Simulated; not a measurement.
**K2SnCl6 (P2_1/c): the host for defect calculations**

Aim: the runs on the perfect crystal K2SnCl6 (P2_1/c) that a defect calculation needs first.

Main program and level: unnamed code; plane-wave PAW DFT, PBEsol; relaxation of the host's cell and atoms, in the first sound run; inputs show where later runs differ.

Most raw output is cut from this account.

**1. The structure**

Symmetry: P2_1/c, No. 14, monoclinic system. Conventional cell: a = 7.103 Å, b = 7.179 Å, c = 12.256 Å, α = 90.00°, β = 125.09°, γ = 90.00°. K has 10 Cl at 3.20 to 3.99 Å nearest. Sn has 6 Cl at 2.44 to 2.45 Å nearest. Nearest to Cl lie 1 Sn at 2.45 Å and 3 K at 3.26 to 3.46 Å. Nearest to Cl lie 1 Sn at 2.45 Å and 3 K at 3.20 to 3.44 Å. Nearest to Cl lie 1 Sn at 2.44 Å and 4 K at 3.24 to 3.99 Å. Farther neighbours and most contacts between anions are not listed.

**2. Host cell relaxation**

Lattice and positions are set free, within the symmetry that the program keeps.

File cell/input.yaml:

```yaml
crystal:
  lattice:
    - [7.1026018, 0.0, 0.0]
    - [0.0, 7.1793157, 0.0]
    - [-7.046024, 0.0, 10.0286451]
  atoms:
    - { symbol: K, position: [0.73848886, 0.45215249, 0.7491723] }
    - { symbol: K, position: [0.26151114, 0.54784751, 0.2508277] }
    - { symbol: K, position: [0.73848886, 0.04784751, 0.2491723] }
    - { symbol: K, position: [0.26151114, 0.95215249, 0.7508277] }
    - { symbol: Sn, position: [0.0, 0.5, 0.5] }
    - { symbol: Sn, position: [0.0, 0.0, 0.0] }
    - { symbol: Cl, position: [0.77478333, 0.72325617, 0.97374686] }
    - { symbol: Cl, position: [0.69244536, 0.20005658, 0.96867172] }
    - { symbol: Cl, position: [0.77478333, 0.77674383, 0.47374686] }
    - { symbol: Cl, position: [0.22521667, 0.22325617, 0.52625314] }
    - { symbol: Cl, position: [0.69244536, 0.29994342, 0.46867172] }
    - { symbol: Cl, position: [0.30755464, 0.70005658, 0.53132828] }
    - { symbol: Cl, position: [0.8168755, 0.00357543, 0.75945741] }
    - { symbol: Cl, position: [0.30755464, 0.79994342, 0.03132828] }
    - { symbol: Cl, position: [0.1831245, 0.99642457, 0.24054259] }
    - { symbol: Cl, position: [0.22521667, 0.27674383, 0.02625314] }
    - { symbol: Cl, position: [0.1831245, 0.50357543, 0.74054259] }
    - { symbol: Cl, position: [0.8168755, 0.49642457, 0.25945741] }
basis:
  ecutwfc: 420
  xc_grid: 2
hamiltonian:
  xc: pbesol
kpoints:
  mp_grid: { grid: [5, 4, 3] }
scf:
  occupations: { method: fixed }
  max_iter: 100
relax:
  f_tol: 0.005
  max_steps: 60
  cell: {}
output:
  forces: true
  stress: true
checkpoint:
  write: "../cell.run"
  compress: false
  write_wavefunctions: false
  write_every: 100000
```

Launch:

```sh
> dft run input.yaml --threads 4 --pin off --max-ram 7536MiB --backend cpu --events-out ev --progress --plain --runs-dir out
```

Wall time 1.8 min (4 threads of AMD EPYC 7R32 (Zen 2), shared host); peak memory 1.8 GiB; 6.8 min of CPU time.

Relaxation path:

```csv
step,energy less that of the first step (eV),largest force component (eV/Å),pressure (GPa),volume (Å³)
1,0.0000,0.0187,-0.20,511.38
2,-0.0058,0.0158,-0.09,507.04
3,-0.0093,0.0105,0.05,502.28
4,-0.0128,0.0151,-0.02,505.49
5,-0.0136,0.0091,0.00,507.96
6,-0.0135,0.0109,0.01,508.52
7,-0.0139,0.0008,0.00,508.64
8*,-0.0136,0.0008,0.00,508.64
```

Relaxation steps marked * repeat the geometry before them on a plane-wave basis chosen anew for their cell, so energy and pressure can jump there.

Forces are held to the 4 operations that the run works with; a distortion that breaks them can't arise in this run.

```csv
cell as run,before,after,change
a (Å),7.103,7.047,-0.8 %
b (Å),7.179,7.277,+1.4 %
c (Å),12.256,12.111,-1.2 %
β (°),125.09,125.01,-0.1 %
volume (Å³/atom),28.41,28.26,-0.5 %
```

The atoms that moved most (Å, as changes of fractional coordinates times the final cell):

```csv
atom,dx,dy,dz,length
K4,0.038,-0.099,0.001,0.106
K1,-0.038,-0.099,-0.001,0.106
K3,-0.038,0.099,-0.001,0.106
K2,0.038,0.099,0.001,0.106
Cl18,0.072,-0.028,-0.014,0.078
Cl13,0.072,0.028,-0.014,0.078
Cl15,-0.072,-0.028,0.014,0.078
Cl17,-0.072,0.028,0.014,0.078
```

This step gave:

* pressure: -1.20e-4 GPa

The relaxation ends with a largest force component of 8.2e-4 eV/Å and a pressure of 0.00 GPa.

**3. Dielectric tensors of the host**

The response to a uniform electric field gives the electronic dielectric tensor.

This step: plane-wave PAW DFPT, PBEsol; dielectric tensors, Born charges and zone-centre modes of the host.

File eps/input.yaml:

```yaml
crystal:
  lattice:
    - [7.0464847042, 0.0, 0.0148074839]
    - [0.0, 7.2767107871, 0.0]
    - [-6.9694462303, 0.0, 9.9051384095]
  atoms:
    - { symbol: K, position: [0.7330005077, 0.4385429348, 0.7491194977] }
    - { symbol: K, position: [0.2669994923, 0.5614570652, 0.2508805023] }
    - { symbol: K, position: [0.7330005077, 0.0614570652, 0.2491194977] }
    - { symbol: K, position: [0.2669994923, 0.9385429348, 0.7508805023] }
    - { symbol: Sn, position: [0.0, 0.5, 0.5] }
    - { symbol: Sn, position: [0.0, 0.0, 0.0] }
    - { symbol: Cl, position: [0.7755911561, 0.7228845462, 0.9686994153] }
    - { symbol: Cl, position: [0.6836902429, 0.1931541334, 0.9641590702] }
    - { symbol: Cl, position: [0.7755911561, 0.7771154538, 0.4686994153] }
    - { symbol: Cl, position: [0.2244088439, 0.2228845462, 0.5313005847] }
    - { symbol: Cl, position: [0.6836902429, 0.3068458666, 0.4641590702] }
    - { symbol: Cl, position: [0.3163097571, 0.6931541334, 0.5358409298] }
    - { symbol: Cl, position: [0.825667566, 0.0074720635, 0.7580708626] }
    - { symbol: Cl, position: [0.3163097571, 0.8068458666, 0.0358409298] }
    - { symbol: Cl, position: [0.174332434, 0.9925279365, 0.2419291374] }
    - { symbol: Cl, position: [0.2244088439, 0.2771154538, 0.0313005847] }
    - { symbol: Cl, position: [0.174332434, 0.5074720635, 0.7419291374] }
    - { symbol: Cl, position: [0.825667566, 0.4925279365, 0.2580708626] }
basis:
  ecutwfc: 420
hamiltonian:
  xc: pbesol
kpoints:
  mp_grid: { grid: [4, 4, 3] }
scf:
  occupations: { method: fixed }
  max_iter: 100
phonons:
  method: dfpt
  dielectric: true
  rigid_motions: translations
```

Elapsed: 22 min, on 4 threads; peak memory 5.9 GiB; 82 min of CPU time.

Electronic dielectric tensor:

```
2.87 0.00 0.01
0.00 2.86 0.00
0.01 0.00 2.87
```

Static dielectric tensor:

```
 6.18  0.00 -0.06
 0.00  5.71  0.00
-0.06  0.00  6.23
```

The principal values of the electronic dielectric tensor are 2.86, 2.86 and 2.88. The principal values of the static dielectric tensor are 5.71, 6.14 and 6.27.

**4. Primitive cell on a dense mesh**

A dense mesh gives the host's converged energy, against which the supercell's sampling is tested.

This step: plane-wave PAW DFT, PBEsol; single point of the host's primitive cell on a dense mesh.

dense/input.yaml, as its differences from eps/input.yaml of step 3:

```diff
@@ -26,2 +26,3 @@
   ecutwfc: 420
+  xc_grid: 2
 hamiltonian:
@@ -29,9 +30,5 @@
 kpoints:
-  mp_grid: { grid: [4, 4, 3] }
+  mp_grid: { grid: [5, 4, 3] }
 scf:
-  occupations: { method: fixed }
-  max_iter: 100
-phonons:
-  method: dfpt
-  dielectric: true
-  rigid_motions: translations
+  occupations: { method: fermi_dirac, width: 0.01 }
+  max_iter: 80
```

Run time: 11 s. Hardware: 4 threads; peak memory 1.8 GiB.

**5. Self-consistent run**

This step: plane-wave PAW DFT, PBEsol; single point of the defect-free supercell, a test of its k-points.

System of this step: K2SnCl6 (P2_1/c). The cell holds 54 atoms: 12 K, 6 Sn and 36 Cl. Its edges and angles: a = 15.861 Å, b = 10.129 Å, c = 12.111 Å, α = 66.5°, β = 120.6°, γ = 106.8°.

File pristine.sampling/input.yaml:

```yaml
crystal:
  lattice:
    - [14.0929694083, 7.2767107871, 0.0296149679]
    - [-7.0464847042, 7.2767107871, -0.0148074839]
    - [-6.9694462303, 0.0, 9.9051384095]
  atoms:
    - { symbol: K, position: [0.0571811475, 0.3813617873, 0.7491194977] }
    - { symbol: K, position: [0.3905144808, 0.048028454, 0.7491194977] }
    - { symbol: K, position: [0.7238478141, 0.7146951207, 0.7491194977] }
    - { symbol: K, position: [0.2761521859, 0.2853048793, 0.2508805023] }
    - { symbol: K, position: [0.6094855192, 0.951971546, 0.2508805023] }
    - { symbol: K, position: [0.9428188525, 0.6186382127, 0.2508805023] }
    - { symbol: K, position: [0.2648191909, 0.7966378743, 0.2491194977] }
    - { symbol: K, position: [0.5981525243, 0.4633045409, 0.2491194977] }
[... 42 atom lines left out ...]
    - { symbol: Cl, position: [0.8939348325, 0.613537231, 0.7419291374] }
    - { symbol: Cl, position: [0.1060651675, 0.386462769, 0.2580708626] }
    - { symbol: Cl, position: [0.4393985008, 0.0531294357, 0.2580708626] }
    - { symbol: Cl, position: [0.7727318341, 0.7197961024, 0.2580708626] }
basis:
  ecutwfc: 420
  xc_grid: 2
hamiltonian:
  xc: pbesol
kpoints:
  mp_grid: { grid: [1, 1, 1], shift: [0.25, 0.25, 0.25] }
scf:
  occupations: { method: fermi_dirac, width: 0.01 }
  max_iter: 80
```

It took 7.7 s on 4 threads; peak memory 2.4 GiB; 28 s of CPU time.

Numbers from this step:

```yaml
energy_over_dense_mesh: -1.89e-4 eV/atom
```

**6. Defect free supercell relaxed from its symmetric sites**

This cell, the one that will hold the defects, is built from the relaxed host. Its coarser k-points can move the atoms a little, so it is relaxed from the symmetric sites, as the reference for the test of stability.

This step: plane-wave PAW DFT, PBEsol; relaxation of the defect-free supercell from its symmetric sites.

pristine.symmetric/input.yaml, as its differences from pristine.sampling/input.yaml of step 5:

```diff
@@ -70 +70,12 @@
   max_iter: 80
+output:
+  forces: true
+relax:
+  f_tol: 0.01
+  max_steps: 60
+  escape_saddle: false
+checkpoint:
+  write: "../pristine.symmetric.run"
+  compress: false
+  write_wavefunctions: false
+  write_every: 100000
```

Run time: 15 s. Hardware: 4 threads; peak memory 2.5 GiB.

No atom moved by 0.005 Å in the relaxation.

**7. Defect free supercell relaxed from displaced atoms**

This step: plane-wave PAW DFT, PBEsol; relaxation of the defect-free supercell from random displacements, a test of the host's stability.

pristine.rattled/input.yaml, as its differences from pristine.symmetric/input.yaml of step 6:

```diff
@@ -74,6 +74,6 @@
   f_tol: 0.01
-  max_steps: 60
-  escape_saddle: false
+  max_steps: 120
+  random_displacement: { amplitude: 0.08, seed: 629 }
 checkpoint:
-  write: "../pristine.symmetric.run"
+  write: "../pristine.rattled.run"
   compress: false
```

The job ended after 85 s (4 threads; peak memory 2.4 GiB).

Relaxation path:

```csv
step,energy less that of the first step (eV),largest force component (eV/Å)
1,0.0000,1.4914
2,-0.4890,0.3376
3,-0.7189,0.0116
4,-0.7189,0.0114
5,-0.7210,0.0038
6,-0.7212,0.0031
```

The atoms that moved most (Å, from the sites as typed, ahead of the random displacement, the mean shift of all atoms taken out):

```csv
atom,dx,dy,dz,length
Cl19,-0.012,0.007,0.007,0.015
Cl47,0.012,-0.006,-0.004,0.014
Cl53,0.001,-0.013,-0.001,0.013
Cl26,0.009,0.002,-0.008,0.012
Cl22,0.008,0.009,-0.002,0.012
Cl29,-0.008,-0.006,0.007,0.012
Cl41,-0.006,-0.008,0.006,0.012
Cl36,0.007,-0.008,-0.006,0.012
```

The relaxation ends 13 meV an atom lower than the displaced start, with a largest force component of 0.0031 eV/Å.

**8. What came out**

* primitive cell vectors, lengths: 7.047, 7.277, 12.111 Å
* electronic dielectric constant: principal values (2.86, 2.86, 2.88)
* static dielectric constant: principal values (5.71, 6.14, 6.27)
* gap on the k-mesh of the response run (PBEsol): 2.87 eV
* supercell relaxed in its symmetry less the displaced and relaxed one: 0.000 eV
* energy an atom at one point at (¼, ¼, ¼) less that on the dense mesh: 0.000 eV

What this shows: Step 7: The energy fell by 0.721 eV from the randomly displaced start; against the sites as typed, Cl19 ends farthest off, by 0.02 Å, once the mean shift is taken out. The displaced cell ends within 0.01 eV of the symmetric one relaxed in its symmetry, so no lower structure shows in this supercell. The k-mesh can miss the band edges, so this gap is an upper bound at this level. All at zero temperature.

[Logs are printed without paths, hosts, clocks, repeated set-up lines and the standing remarks that a program may print on its own settings, such as how far it seeks lower states.]

[Hosts, paths, dates, database ids (printed as entryN), source tags and the programs' standing remarks are cut or masked in the printed files.]

[Runs of the host that timed out are not shown.]

[For some hosts the program warned that the k-mesh of the response run may be too coarse for force constants and the static dielectric constant; such warnings are not always shown.]
